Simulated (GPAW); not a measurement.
BaTe (Fm-3m), treated twice.

The database entry behind the starting cell differs from later determinations by our own check (about 0.2 % short), so it need not match the best structure at ambient conditions.

```cif
data_structure
_symmetry_space_group_name_H-M 'P 1'
_symmetry_Int_Tables_number 1
_cell_length_a 4.9398
_cell_length_b 4.9398
_cell_length_c 4.9398
_cell_angle_alpha 60.000
_cell_angle_beta 60.000
_cell_angle_gamma 60.000
_cell_volume 85.24
loop_
_atom_site_label
_atom_site_type_symbol
_atom_site_fract_x
_atom_site_fract_y
_atom_site_fract_z
_atom_site_occupancy
Ba1 Ba 0.00000 0.00000 0.00000 1
Te2 Te 0.50000 0.50000 0.50000 1
```

The cell and positions come from the Crystallography Open Database and are kept as given unless a step says otherwise. Spin-orbit coupling is left out unless a run names it.

The first (GPAW, G0W0 on PBE, PAW, 4×4×4 mesh, 182 bands, screening to 96 eV, Godby-Needs plasmon pole) moved the gap on the mesh from 1.53 eV to 2.45 eV.

What gap does the second give (GPAW, G0W0 on PBE, extrapolated in the cutoff, PAW, 4×4×4 mesh, screening to 160 eV, Godby-Needs plasmon pole)?

2.57 eV, that is +0.13 eV from the first. 

These stock PAW sets were not made for GW; the filled d or f shell of Te lies in the frozen core, which bears on start and correction.

In the G0W0, extrapolated in the cutoff run levels were corrected at 2 k points alone, so a gap called «on the mesh» is the least over those, and an edge elsewhere would be missed.

Measured cost of this study's runs, whether or not they are used above (GPAW, PBE, BaTe, 2 atoms, cutoff 450 eV), all on 4 MPI ranks of Arm Neoverse V1, shared host:

| run | k-mesh | bands | screening cutoff | frequencies | wall time |
| --- | --- | --- | --- | --- | --- |
| SCF | 6×6×6 | – | – | – | 5.8 s |
| states at fixed density | 4×4×4 | 401 | – | – | 18 s |
| G0W0 | 4×4×4 | 182 | 96 eV | plasmon pole | 52 s |
| G0W0 | 4×4×4 | – | 160 eV | plasmon pole | 8.2 min |

Each time is that of one step. Some steps read the files of earlier runs, which need not all be listed here.

[Paths, hosts, dates, memory and timing lines, banners, echoed tables and standing remarks are left out of the program output.]

[Logs are printed without paths, hosts, clocks, repeated set-up lines and the standing remarks that a program may print on its own settings, such as how far it seeks lower states.]

[Runs of the session that timed out or met a known fault of the program may be left out.]

[Hosts, paths, dates, database ids (printed as entryN), source tags and the programs' standing remarks are cut or masked in the printed files.]
